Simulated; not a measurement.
# CdSe (P6_3mc): Cd_i (6-fold void), q = +2

One charge state (+2) of a self-interstitial in CdSe (P6_3mc), run in a cell of 72 host atoms with 1 Cd put in.

Main program and level: unnamed code; plane-wave PAW DFT, r2SCAN and PBEsol; relaxation and single points of a defect supercell at fixed charge in a uniform background.

Report form: the programs' logs are mostly left out.

## (1) The starting structure

The cell holds 73 atoms: 37 Cd and 36 Se. Cell: a = 13.023 Å, b = 13.023 Å, c = 14.159 Å, α = 90.0°, β = 90.0°, γ = 120.0°. It derives from CdSe (space group P6_3mc). Nearest the centre at fractional (0.667, 0.667, 0.344): Cd73 at 0.00 Å, Cd66 at 2.84 Å, Se68 at 2.84 Å, Cd42 at 2.84 Å, Se44 at 2.84 Å, Cd34 at 2.84 Å, Se36 at 2.84 Å, Se67 at 3.34 Å. The cell carries charge +2.

Screening for the image-charge correction: ε∞ = (8.02, 8.02, 8.09), ε0 = (11.43, 11.43, 12.09), computed on the host (DFPT, PBEsol, on the r2SCAN cell), and a cell off the functional's own equilibrium shifts the ionic part.

The cell's shortest repeat is 13.0 Å.

## (2) Geometry, r2SCAN

Random displacements of about 0.05 Å break the site symmetry at the start, so that the relaxation can reach a distorted minimum if there is one. Forces are taken at one point at (¼, ¼, ¼). The cell holds 2 electrons fewer than the neutral one, with a uniform background that keeps it neutral on the whole.

The input, qp2.relax/input.yaml:

```yaml
crystal:
  lattice:
    - [13.02269516, 0.0, 0.0]
    - [-6.51134758, 11.27798483, 0.0]
    - [0.0, 0.0, 14.15932694]
  atoms:
    - { symbol: Cd, position: [0.11111111, 0.22222222, 2.861e-05] }
    - { symbol: Cd, position: [0.22222222, 0.11111111, 0.25002861] }
    - { symbol: Se, position: [0.11111111, 0.22222222, 0.18797139] }
    - { symbol: Se, position: [0.22222222, 0.11111111, 0.43797139] }
    - { symbol: Cd, position: [0.11111111, 0.22222222, 0.50002861] }
    - { symbol: Cd, position: [0.22222222, 0.11111111, 0.75002861] }
    - { symbol: Se, position: [0.11111111, 0.22222222, 0.68797139] }
    - { symbol: Se, position: [0.22222222, 0.11111111, 0.93797139] }
    - { symbol: Cd, position: [0.11111111, 0.55555556, 2.861e-05] }
    - { symbol: Cd, position: [0.22222222, 0.44444444, 0.25002861] }
    - { symbol: Se, position: [0.11111111, 0.55555556, 0.18797139] }
    - { symbol: Se, position: [0.22222222, 0.44444444, 0.43797139] }
    - { symbol: Cd, position: [0.11111111, 0.55555556, 0.50002861] }
    - { symbol: Cd, position: [0.22222222, 0.44444444, 0.75002861] }
    - { symbol: Se, position: [0.11111111, 0.55555556, 0.68797139] }
    - { symbol: Se, position: [0.22222222, 0.44444444, 0.93797139] }
    - { symbol: Cd, position: [0.11111111, 0.88888889, 2.861e-05] }
    - { symbol: Cd, position: [0.22222222, 0.77777778, 0.25002861] }
    - { symbol: Se, position: [0.11111111, 0.88888889, 0.18797139] }
    - { symbol: Se, position: [0.22222222, 0.77777778, 0.43797139] }
    - { symbol: Cd, position: [0.11111111, 0.88888889, 0.50002861] }
    - { symbol: Cd, position: [0.22222222, 0.77777778, 0.75002861] }
    - { symbol: Se, position: [0.11111111, 0.88888889, 0.68797139] }
    - { symbol: Se, position: [0.22222222, 0.77777778, 0.93797139] }
    - { symbol: Cd, position: [0.44444444, 0.22222222, 2.861e-05] }
    - { symbol: Cd, position: [0.55555556, 0.11111111, 0.25002861] }
    - { symbol: Se, position: [0.44444444, 0.22222222, 0.18797139] }
    - { symbol: Se, position: [0.55555556, 0.11111111, 0.43797139] }
    - { symbol: Cd, position: [0.44444444, 0.22222222, 0.50002861] }
    - { symbol: Cd, position: [0.55555556, 0.11111111, 0.75002861] }
    - { symbol: Se, position: [0.44444444, 0.22222222, 0.68797139] }
    - { symbol: Se, position: [0.55555556, 0.11111111, 0.93797139] }
    - { symbol: Cd, position: [0.44444444, 0.55555556, 2.861e-05] }
    - { symbol: Cd, position: [0.55555556, 0.44444444, 0.25002861] }
    - { symbol: Se, position: [0.44444444, 0.55555556, 0.18797139] }
    - { symbol: Se, position: [0.55555556, 0.44444444, 0.43797139] }
    - { symbol: Cd, position: [0.44444444, 0.55555556, 0.50002861] }
    - { symbol: Cd, position: [0.55555556, 0.44444444, 0.75002861] }
    - { symbol: Se, position: [0.44444444, 0.55555556, 0.68797139] }
    - { symbol: Se, position: [0.55555556, 0.44444444, 0.93797139] }
    - { symbol: Cd, position: [0.44444444, 0.88888889, 2.861e-05] }
    - { symbol: Cd, position: [0.55555556, 0.77777778, 0.25002861] }
    - { symbol: Se, position: [0.44444444, 0.88888889, 0.18797139] }
    - { symbol: Se, position: [0.55555556, 0.77777778, 0.43797139] }
    - { symbol: Cd, position: [0.44444444, 0.88888889, 0.50002861] }
    - { symbol: Cd, position: [0.55555556, 0.77777778, 0.75002861] }
    - { symbol: Se, position: [0.44444444, 0.88888889, 0.68797139] }
    - { symbol: Se, position: [0.55555556, 0.77777778, 0.93797139] }
    - { symbol: Cd, position: [0.77777778, 0.22222222, 2.861e-05] }
    - { symbol: Cd, position: [0.88888889, 0.11111111, 0.25002861] }
    - { symbol: Se, position: [0.77777778, 0.22222222, 0.18797139] }
    - { symbol: Se, position: [0.88888889, 0.11111111, 0.43797139] }
    - { symbol: Cd, position: [0.77777778, 0.22222222, 0.50002861] }
    - { symbol: Cd, position: [0.88888889, 0.11111111, 0.75002861] }
    - { symbol: Se, position: [0.77777778, 0.22222222, 0.68797139] }
    - { symbol: Se, position: [0.88888889, 0.11111111, 0.93797139] }
    - { symbol: Cd, position: [0.77777778, 0.55555556, 2.861e-05] }
    - { symbol: Cd, position: [0.88888889, 0.44444444, 0.25002861] }
    - { symbol: Se, position: [0.77777778, 0.55555556, 0.18797139] }
    - { symbol: Se, position: [0.88888889, 0.44444444, 0.43797139] }
    - { symbol: Cd, position: [0.77777778, 0.55555556, 0.50002861] }
    - { symbol: Cd, position: [0.88888889, 0.44444444, 0.75002861] }
    - { symbol: Se, position: [0.77777778, 0.55555556, 0.68797139] }
    - { symbol: Se, position: [0.88888889, 0.44444444, 0.93797139] }
    - { symbol: Cd, position: [0.77777778, 0.88888889, 2.861e-05] }
    - { symbol: Cd, position: [0.88888889, 0.77777778, 0.25002861] }
    - { symbol: Se, position: [0.77777778, 0.88888889, 0.18797139] }
    - { symbol: Se, position: [0.88888889, 0.77777778, 0.43797139] }
    - { symbol: Cd, position: [0.77777778, 0.88888889, 0.50002861] }
    - { symbol: Cd, position: [0.88888889, 0.77777778, 0.75002861] }
    - { symbol: Se, position: [0.77777778, 0.88888889, 0.68797139] }
    - { symbol: Se, position: [0.88888889, 0.77777778, 0.93797139] }
    - { symbol: Cd, position: [0.666667, 0.666667, 0.344] }
  host:
    repeats: [3, 3, 2]
    atoms:
      - { symbol: Cd, position: [0.33333333, 0.66666667, 5.722e-05] }
      - { symbol: Cd, position: [0.66666667, 0.33333333, 0.50005722] }
      - { symbol: Se, position: [0.33333333, 0.66666667, 0.37594278] }
      - { symbol: Se, position: [0.66666667, 0.33333333, 0.87594278] }
total_charge: 2
basis:
  ecutwfc: 500
  xc_grid: 2
hamiltonian:
  xc: r2scan
  pseudopotentials: { kind: paw, paw: { folder: soft_1 } }
kpoints:
  mp_grid: { grid: [1, 1, 1], shift: [0.25, 0.25, 0.25] }
scf:
  occupations: { method: fixed }
  max_iter: 100
output:
  forces: true
  charged_corrections:
    epsilon: [8.02, 8.02, 8.09]
    static_epsilon: [11.43, 11.43, 12.09]
    defect_position: [0.666667, 0.666667, 0.344]
relax:
  f_tol: 0.02
  max_steps: 80
  random_displacement: { amplitude: 0.05, seed: 2430 }
checkpoint:
  write: "../qp2.relax.run"
  compress: false
  write_wavefunctions: true
  write_every: 100000
```

Launch:

```console
$ dft run input.yaml --threads 32 --pin off --max-ram 56524MiB --backend cuda --events-out ev --progress --plain --runs-dir out --max-vram 78GiB
```

Run time: 16 s. Hardware: 1 × NVIDIA GB200 with 32 threads of Arm Neoverse V2, shared host; peak memory 3.9 GiB; 35 s of CPU time.

Relaxation path:

| step | energy less that of the first step (eV) | largest force component (eV/Å) |
| --- | --- | --- |
| 1 | 0.0000 | 1.0557 |
| 2 | -1.2089 | 0.3113 |
| 3 | -1.3316 | 0.0824 |
| 4 | -1.3444 | 0.0438 |
| 5 | -1.3462 | 0.0241 |
| 6 | -1.3462 | 0.0405 |
| 7 | -1.3485 | 0.0062 |

Relaxation step 6 was tried and not accepted.

The atoms that moved most (Å, from the sites as typed, ahead of the random displacement, the mean shift of all atoms taken out):

| atom | dx | dy | dz | length |
| --- | --- | --- | --- | --- |
| Cd66 | 0.218 | 0.090 | -0.134 | 0.271 |
| Cd34 | 0.031 | -0.232 | -0.135 | 0.270 |
| Cd42 | -0.205 | 0.118 | -0.128 | 0.269 |
| Cd37 | -0.108 | -0.044 | 0.120 | 0.167 |
| Cd69 | -0.017 | 0.113 | 0.120 | 0.166 |
| Cd61 | 0.089 | -0.054 | 0.121 | 0.160 |
| Se19 | 0.119 | 0.071 | -0.075 | 0.158 |
| Se27 | 0.000 | -0.138 | -0.074 | 0.157 |

The largest force component ends at 0.0062 eV/Å, within the tolerance of 0.02 eV/Å. The energy fell by 1.35 eV, counted from the randomly displaced start.

Neighbours of Cd73 at the end:

| atom | distance (Å) |
| --- | --- |
| Se68 | 2.783 |
| Se36 | 2.783 |
| Se44 | 2.787 |
| Cd42 | 3.057 |
| Cd34 | 3.085 |
| Cd66 | 3.085 |
| Se67 | 3.183 |
| Se35 | 3.185 |

## (3) Single point

Defect states can disperse in a cell of this size, so the energy is taken again at a 2×2×2 shifted mesh, on the relaxed structure. This run also reports how far each state near the gap is spread.

The sampling is now a 2×2×2 shifted mesh.

The input, qp2.point/input.yaml:

```yaml
crystal:
  checkpoint: "../qp2.relax.run"
  host: checkpoint
total_charge: 2
basis:
  ecutwfc: 500
  xc_grid: 2
hamiltonian:
  xc: r2scan
  pseudopotentials: { kind: paw, paw: { folder: soft_1 } }
kpoints:
  mp_grid: { grid: [2, 2, 2], shift: [0.5, 0.5, 0.5] }
scf:
  occupations: { method: fermi_dirac, width: 0.01 }
  max_iter: 100
output:
  forces: true
  eigenvalues: true
  charged_corrections:
    epsilon: [8.02, 8.02, 8.09]
    static_epsilon: [11.43, 11.43, 12.09]
    defect_position: [0.666667, 0.666667, 0.344]
  eigenstates: { localisation: true }
  populations: true
checkpoint:
  read: "../qp2.relax.run"
  write: "../qp2.point.run"
  compress: false
  write_wavefunctions: false
  write_every: 100000
```

Elapsed: 11 s, on 1 × NVIDIA GB200 with 32 threads; peak memory 6.1 GiB; 2.3 min of CPU time.

Under r2SCAN at a 2×2×2 shifted mesh the largest force component on this structure is 0.03 eV/Å.

States next to the filling edge at the first k-point, on the run's own zero (eigenstates.tsv). The participation number counts the atoms that a state is spread over, of 73; bands count from 0.

| spin | band | energy (eV) | occupation | participation | largest share on | share |
| --- | --- | --- | --- | --- | --- | --- |
| both | 651 | 6.358 | 2.00 | 48.0 | Se4 | 0.04 |
| both | 652 | 6.406 | 2.00 | 42.9 | Se47 | 0.04 |
| both | 653 | 6.421 | 2.00 | 43.0 | Se24 | 0.05 |
| both | 654 | 6.439 | 2.00 | 44.5 | Se64 | 0.04 |
| both | 655 | 6.570 | 2.00 | 45.4 | Se3 | 0.04 |
| both | 656 | 6.633 | 2.00 | 40.5 | Se8 | 0.05 |
| both | 657 | 8.613 | 0.00 | 9.5 | Cd73 | 0.29 |
| both | 658 | 9.203 | 0.00 | 62.7 | Cd73 | 0.05 |
| both | 659 | 9.614 | 0.00 | 51.6 | Cd29 | 0.05 |
| both | 660 | 9.693 | 0.00 | 59.4 | Cd42 | 0.05 |
| both | 661 | 9.904 | 0.00 | 56.5 | Cd34 | 0.04 |

Under r2SCAN at the first k-point of a 2×2×2 shifted mesh, the highest filled state is spread over 41 of 73 atoms, and the lowest empty one, 1.98 eV above it, is spread over 10 of 73 atoms.

## (4) Single point, PBEsol

PBEsol on the same structure is run to see how far the result rests on the functional, though not on the errors that semilocal functionals share; the sampling changes too, to one point at (¼, ¼, ¼), so differences hold both changes.

The sampling is now one point at (¼, ¼, ¼).

The input, qp2.pbesol/input.yaml:

```yaml
crystal:
  checkpoint: "../qp2.relax.run"
  host: checkpoint
total_charge: 2
basis:
  ecutwfc: 420
  xc_grid: 2
hamiltonian:
  xc: pbesol
  pseudopotentials: { kind: paw, paw: { folder: soft_1 }, xc_functional: pbe }
kpoints:
  mp_grid: { grid: [1, 1, 1], shift: [0.25, 0.25, 0.25] }
scf:
  occupations: { method: fermi_dirac, width: 0.01 }
  max_iter: 100
output:
  forces: true
  eigenvalues: true
  charged_corrections:
    epsilon: [8.02, 8.02, 8.09]
    static_epsilon: [11.43, 11.43, 12.09]
    defect_position: [0.666667, 0.666667, 0.344]
checkpoint:
  write: "../qp2.pbesol.run"
  compress: false
  write_wavefunctions: false
  write_every: 100000
```

Elapsed: 2.9 s, on 1 × NVIDIA GB200 with 32 threads; peak memory 1.5 GiB.

Under PBEsol at one point at (¼, ¼, ¼) the largest force component on this structure is 0.07 eV/Å. Filled and empty levels lie 1.59 eV apart, against 1.98 eV under r2SCAN at the same k-points.

From the caveats of place-levels on the r2SCAN run of this state at a 2×2×2 shifted mesh, each cut to its opening words:

- charge +2: it parts from the run at its places by a charge that spreads by about 2.8 Å along one vector (2 Å or more is wide), by its potential at epsilon [8.02, 8.02, [...]
- charge +2: its displacements don't fall off away from the defect: farther atoms stand 0.047 Å off the host's places

## (5) Summary of results

| Item | Value |
| --- | --- |
| charge | +2 |
| total moment | none, the run has no spin polarisation |
| energy gained in the first finished relaxation of this state as set up | 1.35 eV, from the start as set up |
| largest displacement from the places given at the start (r2SCAN) | 0.27 Å |
| neighbours of Cd73 (r2SCAN) | Se 2.78, Se 2.78, Se 2.79, Cd 3.06, Cd 3.08, Cd 3.09 Å |
| highest filled state at the first k-point | spread over 41 of 73 atoms |
| lowest empty state at the first k-point | 1.98 eV above it, spread over 10 of 73 atoms |

**Reading.** At charge +2 the cell relaxes by 1.35 eV from its start (a figure that depends in part on that start) in its first finished relaxation; after the last one (r2SCAN) atoms stand up to 0.27 Å from the places given at the start; at the first k-point the highest filled state is spread over 41 of 73 atoms and the lowest empty one lies 1.98 eV above it. place-levels (r2SCAN) holds charge +2 at 0 μB, and puts (+2/+1) at 1.13 eV above the valence top, with a gap of 1.10 eV. The energy fell by 1.348 eV from the randomly displaced start; against the sites as typed, Cd66 ends farthest off, by 0.27 Å, once the mean shift is taken out. Against a neutral run at the same places, place-levels reads the difference in charge as wide (2.78 Å where it is widest against the cell, wide from 1.95 Å); the carrier so read can be that of either run. Keep in mind: r2SCAN makes the gap too small and tends to spread out bound carriers; spin–orbit coupling, which can matter with heavy atoms, is left out.

[Logs are printed without paths, hosts, clocks, repeated set-up lines and the standing remarks that a program may print on its own settings, such as how far it seeks lower states.]

[Hosts, paths, dates, database ids (printed as entryN), source tags and the programs' standing remarks are cut or masked in the printed files.]

[A defect's name tells the site on which it was built; relaxed atoms can leave that site.]

[For some hosts the program warned that the k-mesh of the response run may be too coarse for force constants and the static dielectric constant; such warnings are not shown here.]
